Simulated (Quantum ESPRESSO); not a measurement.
# λ and ρ(T) of Cd (P6_3/mmc) from pw.x, ph.x and EPW, part 2 of 6

How strongly do phonons scatter the electrons of Cd (P6_3/mmc), and how dense must the meshes be?

Quantum ESPRESSO 7.5; DFT LDA, scalar-relativistic, plane waves, PseudoDojo 0.4.1 norm-conserving pseudopotentials.

So far. Step 2 (Relaxation): The volume ends at 19.70 Å³ an atom, -8.8 % from the start. Step 3 (Ground state): The Fermi level lies at 16.21 eV and the pressure is -0.041 GPa.

## Step 4: Phonons on the coarse mesh

ph.x gives the dynamical matrices and the changes of the potential on a coarse q mesh, which EPW interpolates.

Input file ph.in:

```
phonons
&INPUTPH
  prefix       = 'x'
  outdir       = './tmp'
  tr2_ph       = 1.0d-14
  fildyn       = 'x.dyn'
  fildvscf     = 'dvscf'
  ldisp        = .true.
  nq1          = 4
  nq2          = 4
  nq3          = 2
  alpha_mix(1) = 0.5
  amass(1)     = 112.414
/
```

Started as:

```console
OMP_NUM_THREADS=1 mpirun -n 8 ph.x -nk 8 -in ph.in > ph.out
```

Output:

```text
[banner, memory and clock lines left out]
Program PHONON v.7.5

     ./tmp/x.save/

     IMPORTANT: XC functional enforced from input :
     Exchange-correlation= PW
                           (   1   4   0   0   0   0   0)
     Any further DFT definition will be discarded
     Please, verify this is what you really want

     G-vector sticks info

     Reading collected, re-writing distributed wavefunctions in ./tmp/

     Dynamical matrices for ( 4, 4, 2)  uniform grid of q-points
     (   8 q-points):
       N         xq(1)         xq(2)         xq(3)
       1   0.000000000   0.000000000   0.000000000
       2   0.000000000   0.000000000  -0.300171981
       3   0.000000000   0.288675138   0.000000000
       4   0.000000000   0.288675138  -0.300171981
       5   0.000000000  -0.577350276   0.000000000
       6   0.000000000  -0.577350276  -0.300171981
       7   0.250000000   0.433012707   0.000000000
       8   0.250000000   0.433012707  -0.300171981

     Number and degeneracy of irreps per q-point
       N         xq(1)         xq(2)         xq(3)   N irreps
       1   0.000000000   0.000000000   0.000000000       4
        1   2   1   2
       2   0.000000000   0.000000000  -0.300171981       2
        2   4
       3   0.000000000   0.288675138   0.000000000       6
     No degeneracy
       4   0.000000000   0.288675138  -0.300171981       6
     No degeneracy
       5   0.000000000  -0.577350276   0.000000000       6
     No degeneracy
       6   0.000000000  -0.577350276  -0.300171981       3
        2   2   2
       7   0.250000000   0.433012707   0.000000000       6
     No degeneracy
       8   0.250000000   0.433012707  -0.300171981       3
        2   2   2

     Saving dvscf to file. Distribute only q points, not irreducible representations.

     Calculation of q =    0.0000000   0.0000000   0.0000000

     phonons

     bravais-lattice index     =            0
     lattice parameter (alat)  =       5.6906  a.u.
     unit-cell volume          =     265.8317 (a.u.)^3
     number of atoms/cell      =            2
     number of atomic types    =            1
     kinetic-energy cut-off    =     102.0000  Ry
     charge density cut-off    =     408.0000  Ry
     convergence threshold     =      1.0E-14
     beta                      =       0.5000
     number of iterations used =            4
     Exchange-correlation= PW
                           (   1   4   0   0   0   0   0)

     celldm(1)=    5.69061  celldm(2)=    0.00000  celldm(3)=    0.00000
     celldm(4)=    0.00000  celldm(5)=    0.00000  celldm(6)=    0.00000

     crystal axes: (cart. coord. in units of alat)
               a(1) = (  1.0000  0.0000  0.0000 )
               a(2) = ( -0.5000  0.8660  0.0000 )
               a(3) = (  0.0000  0.0000  1.6657 )

     reciprocal axes: (cart. coord. in units 2 pi/alat)
               b(1) = (  1.0000  0.5774 -0.0000 )
               b(2) = (  0.0000  1.1547  0.0000 )
               b(3) = (  0.0000 -0.0000  0.6003 )

     Atoms inside the unit cell:

     Cartesian axes

     site n.  atom      mass           positions (alat units)
        1  Cd    112.4140   tau(    1) = (   -0.00000    0.57735    0.41643  )
        2  Cd    112.4140   tau(    2) = (    0.50000    0.28868    1.24928  )

     Computing dynamical matrix for
                    q = (   0.0000000   0.0000000   0.0000000 )

     25 Sym.Ops. (with q -> -q+G )

     G cutoff =  334.6709  (  37105 G-vectors)     FFT grid: ( 40, 40, 64)

     number of k points=    30  Marzari-Vanderbilt smearing, width (Ry)=  0.0200

     PseudoPot. # 1 for Cd read from file:
     ./pseudo/Cd.upf
     Pseudo is Norm-conserving + core correction, Zval = 20.0
     Using radial grid of 1336 points,  6 beta functions with:
                l(1) =   0
                l(2) =   0
                l(3) =   1
                l(4) =   1
                l(5) =   2
                l(6) =   2

     Mode symmetry, D_6h(6/mmm) point group:

     Atomic displacements:
     There are    4 irreducible representations

     Representation     1      1 modes -  To be done

     Representation     2      2 modes -  To be done

     Representation     3      1 modes -  To be done

     Representation     4      2 modes -  To be done

     Alpha used in Ewald sum =   2.8000

     Representation #   1 mode #   1

     Self-consistent Calculation

     Pert. #  1: Fermi energy shift (Ry) =     1.1565E-18     1.5673E-38

      thresh= 1.000E-02 alpha_mix =  0.500 |ddv_scf|^2 =  7.328E-04

     Pert. #  1: Fermi energy shift (Ry) =    -1.1565E-18     3.9183E-39

      thresh= 2.707E-03 alpha_mix =  0.500 |ddv_scf|^2 =  4.001E-04

     Pert. #  1: Fermi energy shift (Ry) =     3.6140E-20     1.5673E-38

      thresh= 2.000E-03 alpha_mix =  0.500 |ddv_scf|^2 =  5.278E-07

     Pert. #  1: Fermi energy shift (Ry) =     0.0000E+00    -2.4489E-40

      thresh= 7.265E-05 alpha_mix =  0.500 |ddv_scf|^2 =  2.549E-09

     Pert. #  1: Fermi energy shift (Ry) =    -2.8234E-22    -3.0612E-41

      thresh= 5.049E-06 alpha_mix =  0.500 |ddv_scf|^2 =  1.419E-10

     Pert. #  1: Fermi energy shift (Ry) =    -1.1294E-21     4.7831E-43

      thresh= 1.191E-06 alpha_mix =  0.500 |ddv_scf|^2 =  2.797E-12

     Pert. #  1: Fermi energy shift (Ry) =    -1.1294E-21    -9.5662E-43

      thresh= 1.672E-07 alpha_mix =  0.500 |ddv_scf|^2 =  5.128E-15

     End of self-consistent calculation

     Convergence has been achieved

     Representation #   2 modes #   2   3

     Self-consistent Calculation

     Pert. #  1: Fermi energy shift (Ry) =    -1.7347E-18    -2.5469E-38
     Pert. #  2: Fermi energy shift (Ry) =    -5.7824E-19    -1.2979E-38

      thresh= 1.000E-02 alpha_mix =  0.500 |ddv_scf|^2 =  1.000E-05

     Pert. #  1: Fermi energy shift (Ry) =     0.0000E+00    -2.1428E-39
     Pert. #  2: Fermi energy shift (Ry) =    -1.1565E-18    -7.0254E-39

      thresh= 3.162E-04 alpha_mix =  0.500 |ddv_scf|^2 =  6.195E-08

     Pert. #  1: Fermi energy shift (Ry) =     0.0000E+00     1.5306E-41
     Pert. #  2: Fermi energy shift (Ry) =    -1.8070E-18     5.7015E-40

      thresh= 2.489E-05 alpha_mix =  0.500 |ddv_scf|^2 =  3.166E-09

     Pert. #  1: Fermi energy shift (Ry) =    -2.8912E-19    -2.4872E-41
     Pert. #  2: Fermi energy shift (Ry) =    -2.1684E-18    -2.5350E-41

      thresh= 5.626E-06 alpha_mix =  0.500 |ddv_scf|^2 =  2.747E-11

     Pert. #  1: Fermi energy shift (Ry) =     0.0000E+00     3.3482E-42
[...]
thresh= 5.242E-07 alpha_mix =  0.500 |ddv_scf|^2 =  2.387E-13

[...]
thresh= 4.886E-08 alpha_mix =  0.500 |ddv_scf|^2 =  2.524E-14

[...]
**************************************************************************
     freq (    1) =       1.472331 [THz] =      49.111661 [cm-1]
     freq (    2) =       2.085842 [THz] =      69.576192 [cm-1]
     freq (    3) =       2.680613 [THz] =      89.415614 [cm-1]
     freq (    4) =       2.789640 [THz] =      93.052359 [cm-1]
     freq (    5) =       3.581098 [THz] =     119.452574 [cm-1]
     freq (    6) =       3.869790 [THz] =     129.082296 [cm-1]
 **************************************************************************

     Mode symmetry, C_2v (mm2)  point group:

     freq (   1-   1) =         49.1  [cm-1]   --> B_2  D_4  S_4
     freq (   2-   2) =         69.6  [cm-1]   --> B_1  D_3  S_3
     freq (   3-   3) =         89.4  [cm-1]   --> A_2  D_2  S_2
     freq (   4-   4) =         93.1  [cm-1]   --> A_1  D_1  S_1
     freq (   5-   5) =        119.5  [cm-1]   --> B_1  D_3  S_3
     freq (   6-   6) =        129.1  [cm-1]   --> A_1  D_1  S_1

     Calculation of q =    0.2500000   0.4330127  -0.3001720

     G-vector sticks info

     Title:
     phonons

     bravais-lattice index     =            0
     lattice parameter (alat)  =       5.6906  a.u.
     unit-cell volume          =     265.8317 (a.u.)^3
     number of atoms/cell      =            2
     number of atomic types    =            1
     number of electrons       =        40.00
     number of Kohn-Sham states=           24
     kinetic-energy cutoff     =     102.0000  Ry
     charge density cutoff     =     408.0000  Ry
     Exchange-correlation= PW
                           (   1   4   0   0   0   0   0)

     celldm(1)=   5.690609  celldm(2)=   0.000000  celldm(3)=   0.000000
     celldm(4)=   0.000000  celldm(5)=   0.000000  celldm(6)=   0.000000

     crystal axes: (cart. coord. in units of alat)
               a(1) = (   1.000000   0.000000   0.000000 )
               a(2) = (  -0.500000   0.866025   0.000000 )
               a(3) = (   0.000000   0.000000   1.665712 )

     reciprocal axes: (cart. coord. in units 2 pi/alat)
               b(1) = (  1.000000  0.577350 -0.000000 )
               b(2) = (  0.000000  1.154701  0.000000 )
               b(3) = (  0.000000 -0.000000  0.600344 )

     PseudoPot. # 1 for Cd read from file:
     ./pseudo/Cd.upf
     Pseudo is Norm-conserving + core correction, Zval = 20.0
     Using radial grid of 1336 points,  6 beta functions with:
                l(1) =   0
                l(2) =   0
                l(3) =   1
                l(4) =   1
                l(5) =   2
                l(6) =   2

     atomic species   valence    mass     pseudopotential
     Cd               20.00   112.41400     Cd( 1.00)

     24 Sym. Ops., with inversion, found

   Cartesian axes

     site n.     atom                  positions (alat units)
         1        Cd     tau(   1) = (  -0.0000000   0.5773503   0.4164279  )
         2        Cd     tau(   2) = (   0.5000000   0.2886751   1.2492838  )

     number of k points=   216  Marzari-Vanderbilt smearing, width (Ry)=  0.0200

     Number of k-points >= 100: set verbosity='high' to print them.

     Dense  grid:    37105 G-vectors     FFT dimensions: (  40,  40,  64)

     The potential is recalculated from file :
     ./tmp/_ph0/x.q_8/x.save/charge-density

     Starting wfcs are   20 atomic +    4 random wfcs

     Band Structure Calculation
     Davidson diagonalization with overlap

     ethr =  2.50E-11,  avg # of iterations = 16.6

     End of band structure calculation

     Number of k-points >= 100: set verbosity='high' to print the bands.

     the Fermi energy is    16.2094 ev

     Writing config to output data dir ./tmp/_ph0/x.q_8/x.save/ :
     XML data file

     phonons

     bravais-lattice index     =            0
     lattice parameter (alat)  =       5.6906  a.u.
     unit-cell volume          =     265.8317 (a.u.)^3
     number of atoms/cell      =            2
     number of atomic types    =            1
     kinetic-energy cut-off    =     102.0000  Ry
     charge density cut-off    =     408.0000  Ry
     convergence threshold     =      1.0E-14
     beta                      =       0.5000
     number of iterations used =            4
     Exchange-correlation= PW
                           (   1   4   0   0   0   0   0)

     celldm(1)=    5.69061  celldm(2)=    0.00000  celldm(3)=    0.00000
     celldm(4)=    0.00000  celldm(5)=    0.00000  celldm(6)=    0.00000

     crystal axes: (cart. coord. in units of alat)
               a(1) = (  1.0000  0.0000  0.0000 )
               a(2) = ( -0.5000  0.8660  0.0000 )
               a(3) = (  0.0000  0.0000  1.6657 )

     reciprocal axes: (cart. coord. in units 2 pi/alat)
               b(1) = (  1.0000  0.5774 -0.0000 )
               b(2) = (  0.0000  1.1547  0.0000 )
               b(3) = (  0.0000 -0.0000  0.6003 )

     Atoms inside the unit cell:

     Cartesian axes

     site n.  atom      mass           positions (alat units)
        1  Cd    112.4140   tau(    1) = (   -0.00000    0.57735    0.41643  )
        2  Cd    112.4140   tau(    2) = (    0.50000    0.28868    1.24928  )

     Computing dynamical matrix for
                    q = (   0.2500000   0.4330127  -0.3001720 )

      4 Sym.Ops. (no q -> -q+G )

     G cutoff =  334.6709  (  37105 G-vectors)     FFT grid: ( 40, 40, 64)

     number of k points=   216  Marzari-Vanderbilt smearing, width (Ry)=  0.0200

     PseudoPot. # 1 for Cd read from file:
     ./pseudo/Cd.upf
     Pseudo is Norm-conserving + core correction, Zval = 20.0
     Using radial grid of 1336 points,  6 beta functions with:
                l(1) =   0
                l(2) =   0
                l(3) =   1
                l(4) =   1
                l(5) =   2
                l(6) =   2

     Atomic displacements:
     There are    3 irreducible representations

     Representation     1      2 modes -  To be done

     Representation     2      2 modes -  To be done

     Representation     3      2 modes -  To be done

     Alpha used in Ewald sum =   2.8000

     Representation #   1 modes #   1   2

     Self-consistent Calculation

[...]
End of self-consistent calculation

     Convergence has been achieved

     Representation #   2 modes #   3   4

     Self-consistent Calculation

[...]
End of self-consistent calculation

     Convergence has been achieved

     Representation #   3 modes #   5   6

     Self-consistent Calculation

[...]
thresh= 7.508E-04 alpha_mix =  0.500 |ddv_scf|^2 =  1.687E-05

      thresh= 4.107E-04 alpha_mix =  0.500 |ddv_scf|^2 =  1.401E-07

      thresh= 3.743E-05 alpha_mix =  0.500 |ddv_scf|^2 =  1.485E-08

      thresh= 1.219E-05 alpha_mix =  0.500 |ddv_scf|^2 =  9.700E-10

      thresh= 3.114E-06 alpha_mix =  0.500 |ddv_scf|^2 =  3.592E-11

      thresh= 5.993E-07 alpha_mix =  0.500 |ddv_scf|^2 =  2.829E-12

      thresh= 1.682E-07 alpha_mix =  0.500 |ddv_scf|^2 =  6.392E-14

      thresh= 2.528E-08 alpha_mix =  0.500 |ddv_scf|^2 =  4.220E-15

     End of self-consistent calculation

     Convergence has been achieved

     Number of q in the star =    6
     List of q in the star:
          1   0.250000000   0.433012707  -0.300171981
          2  -0.250000000  -0.433012707   0.300171981
          3   0.250000000  -0.433012707  -0.300171981
          4   0.500000000   0.000000000   0.300171981
          5  -0.500000000   0.000000000   0.300171981
          6  -0.250000000   0.433012707   0.300171981

     Diagonalizing the dynamical matrix

     q = (    0.250000000   0.433012707  -0.300171981 )

 **************************************************************************
     freq (    1) =       1.759510 [THz] =      58.690926 [cm-1]
     freq (    2) =       1.759510 [THz] =      58.690926 [cm-1]
     freq (    3) =       2.663208 [THz] =      88.835055 [cm-1]
     freq (    4) =       2.663208 [THz] =      88.835055 [cm-1]
     freq (    5) =       3.967057 [THz] =     132.326769 [cm-1]
     freq (    6) =       3.967057 [THz] =     132.326769 [cm-1]
 **************************************************************************
```

Run time: 44 min. Hardware: 8 MPI ranks of Arm Neoverse V1, shared host.

This step gave:

| Quantity | Value |
| --- | --- |
| lowest frequency off the zone centre | 33.61 cm⁻¹ |
| largest magnitude of the acoustic modes at the zone centre, before the sum rule | 2.974 cm⁻¹ |

Frequencies at the irreducible wavevectors:

```csv
q1,q2,q3,star,mode 1 (cm⁻¹),mode 2 (cm⁻¹),mode 3 (cm⁻¹),mode 4 (cm⁻¹),mode 5 (cm⁻¹),mode 6 (cm⁻¹)
0,0,0,1,-3,-2.6,-2.6,52.4,52.4,129.4
0,0,0.5,1,33.8,33.8,33.8,33.8,90.4,90.4
0,0.25,0,6,33.6,43.4,63.3,94,105.2,115.2
0,0.25,0.5,6,48.8,48.8,55.8,55.8,116.6,116.6
0,0.5,0,3,53.2,59.2,74,85.5,124.4,139.9
0,0.5,0.5,3,63.2,63.2,64.7,64.7,141.2,141.2
0.25,0.25,0,6,49.1,69.6,89.4,93.1,119.5,129.1
0.25,0.25,0.5,6,58.7,58.7,88.8,88.8,132.3,132.3
```

The lowest mode off the zone centre lies at 33.6 cm⁻¹ and the highest of all solved modes at 141 cm⁻¹, so the solved wavevectors are stable. The acoustic modes at the centre lie within 3.0 cm⁻¹ of zero before the sum rule is imposed.

## Step 5: Bands for the check

Bands on a path serve later as the test of the Wannier interpolation; inside the frozen window, points that lie on the coarse mesh match by construction, and those between them test it.

Input file bands.in:

```
&CONTROL
  calculation = 'bands'
  prefix      = 'x'
  outdir      = './tmp'
  pseudo_dir  = './pseudo'
  verbosity   = 'high'
/
&SYSTEM
  ibrav       = 0
  nat         = 2
  ntyp        = 1
  ecutwfc     = 102.0
  occupations = 'smearing'
  smearing    = 'mv'
  degauss     = 0.02
  nbnd        = 62
/
&ELECTRONS
  conv_thr = 1.0d-10
/
ATOMIC_SPECIES
 Cd    112.4140  Cd.upf
CELL_PARAMETERS angstrom
     3.011340800    0.000000000    0.000000000
    -1.505670400    2.607897600    0.000000000
     0.000000000    0.000000000    5.016025800
ATOMIC_POSITIONS crystal
 Cd     0.333333300   0.666666700   0.250000000
 Cd     0.666666700   0.333333300   0.750000000
K_POINTS crystal
44
 0.00000000 0.00000000 0.00000000 0.02272727
 0.05000000 -0.00000000 0.00000000 0.02272727
 0.10000000 -0.00000000 0.00000000 0.02272727
 0.15000000 -0.00000000 0.00000000 0.02272727
[the list of k-points goes on]
```

Started as:

```console
OMP_NUM_THREADS=1 mpirun -n 8 pw.x -nk 8 -in bands.in > bands.out
```

Output:

```text
[banner, memory and clock lines left out]
[...]
number of Kohn-Sham states=           62
```

Wall time 35 s (8 MPI ranks); 4.6 min of CPU time.

## Step 6: States on the coarse mesh

Wannier functions need the states on a full uniform k mesh, and the couplings need it to be a multiple of the q mesh.

Input file nscf.in:

```
&CONTROL
  calculation = 'nscf'
  prefix      = 'x'
  outdir      = './tmp'
  pseudo_dir  = './pseudo'
  verbosity   = 'high'
/
&SYSTEM
  ibrav       = 0
  nat         = 2
  ntyp        = 1
  ecutwfc     = 102.0
  occupations = 'smearing'
  smearing    = 'mv'
  degauss     = 0.02
  nbnd        = 62
/
&ELECTRONS
  conv_thr = 1.0d-11
/
ATOMIC_SPECIES
 Cd    112.4140  Cd.upf
CELL_PARAMETERS angstrom
     3.011340800    0.000000000    0.000000000
    -1.505670400    2.607897600    0.000000000
     0.000000000    0.000000000    5.016025800
ATOMIC_POSITIONS crystal
 Cd     0.333333300   0.666666700   0.250000000
 Cd     0.666666700   0.333333300   0.750000000
K_POINTS crystal
256
 0.00000000 0.00000000 0.00000000 0.00390625
 0.00000000 0.00000000 0.25000000 0.00390625
 0.00000000 0.00000000 0.50000000 0.00390625
 0.00000000 0.00000000 0.75000000 0.00390625
[the list of k-points goes on]
```

Started as:

```console
OMP_NUM_THREADS=1 mpirun -n 8 pw.x -nk 8 -in nscf.in > nscf.out
```

Output:

```text
[banner, memory and clock lines left out]
[...]
number of Kohn-Sham states=           62
     the Fermi energy is    16.2094 ev
```

It took 3.4 min on 8 MPI ranks; 27 min of CPU time.

[end of part 2 of 6]

[The logs of pw.x and epw.x are selected lines.]

[Logs are printed without paths, hosts, clocks, repeated set-up lines and the standing remarks that a program may print on its own settings, such as how far it seeks lower states.]

[Hosts, paths, dates, database ids (printed as entryN), source tags and the programs' standing remarks are cut or masked in the printed files.]
